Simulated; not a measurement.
# TiC (Fm-3m): pressure against volume, fitted and tested on a withheld row

The database entry behind the starting cell differs from later determinations by our own check (0.1 to 0.3 % short, probably kX units), so it need not match the best structure at ambient conditions.

System: TiC (Fm-3m), 1 C and 1 Ti in the cell. From the study “Phonons of TiC (Fm-3m) against volume”.

Method: DFT PBEsol, scalar-relativistic, plane waves, PAW; PAW set soft_1. Settings shared by all rows: cutoff 420 eV, 16×16×16 k-mesh. The PAW files were made for PBE; the program adapts parts of them to the functional of the run, but their partial waves stay those of PBE, an approximation that was not tested in this session. Only the zone centre was solved, so an instability at another wavevector cannot show here.

Each row is one cell with its response, relaxed at fixed volume as far as symmetry leaves anything free; energies are extrapolated to zero smearing, and E0 is that at rest; shape and atoms are relaxed in each cell where symmetry leaves them free; all runs use 16×16×16 k points and Methfessel-Paxton smearing of 0.2 eV.

Results; the value marked ? is withheld:

```tsv
volume (Å³/atom)	pressure (GPa)
8.9002	34.75
9.098	26.33
9.2958	18.72
9.4936	11.84
9.6914	?
9.7902	2.74
9.8891	0.00
10.087	-5.09
10.285	-9.70
10.482	-13.86
```

What pressure should the row at volume = 9.6914 Å³/atom hold? Fit a suitable law to the other rows.

**Law.** The bulk modulus is B = −dP/d ln V, and it changes with volume, so the pressure is fitted as a parabola in u = ln(V/9.7902). In symbols, P = c0 + c1 u + c2 u², with pressure in GPa.

**Fit.** Least squares on 9 rows gives c0 = 2.7145, c1 = -280.691 and c2 = 572.743.

```tsv
volume (Å³/atom)	u	computed	fit	computed − fit
8.9002	-0.095308	34.75	34.669	0.081
9.098	-0.073327	26.33	26.376	-0.046
9.2958	-0.051819	18.72	18.798	-0.078
9.4936	-0.030764	11.84	11.892	-0.052
9.7902	0	2.74	2.715	0.026
9.8891	0.010051	0.00	-0.049	0.049
10.087	0.029866	-5.09	-5.158	0.068
10.285	0.049305	-9.70	-9.733	0.033
10.482	0.068278	-13.86	-13.780	-0.080
```

At V = 9.7902, where u = 0, the slope gives B = −dP/d ln V = 281 GPa. The fit crosses zero pressure at u = 0.00987, V = 9.887 Å³/atom.

**Prediction.** At volume = 9.6914 Å³/atom, u = -0.010143, so the law predicts 5.620 GPa. The computed value is 5.62 GPa, within one unit of its last digit of the prediction. The row lies between fitted rows, so this is an interpolation. The miss is of the size of the rounding of the printed values.

Measured cost of this study's runs, whether or not they are used above (PBEsol, TiC, 2 atoms, k-mesh 16×16×16, cutoff 420 eV), all on 4 threads of AMD EPYC 7B13 (Zen 3), shared host:

| run | runs | wall time |
| --- | --- | --- |
| cell relaxation | 2 | 2.3 to 2.9 s each |
| DFPT phonons | 10 | 5.5 to 6.4 s each |
| SCF | 9 | 0.66 to 0.75 s each |

[Logs are printed without paths, hosts, clocks, repeated set-up lines and the standing remarks that a program may print on its own settings, such as how far it seeks lower states.]

[Hosts, paths, dates, database ids (printed as entryN), source tags and the programs' standing remarks are cut or masked in the printed files.]
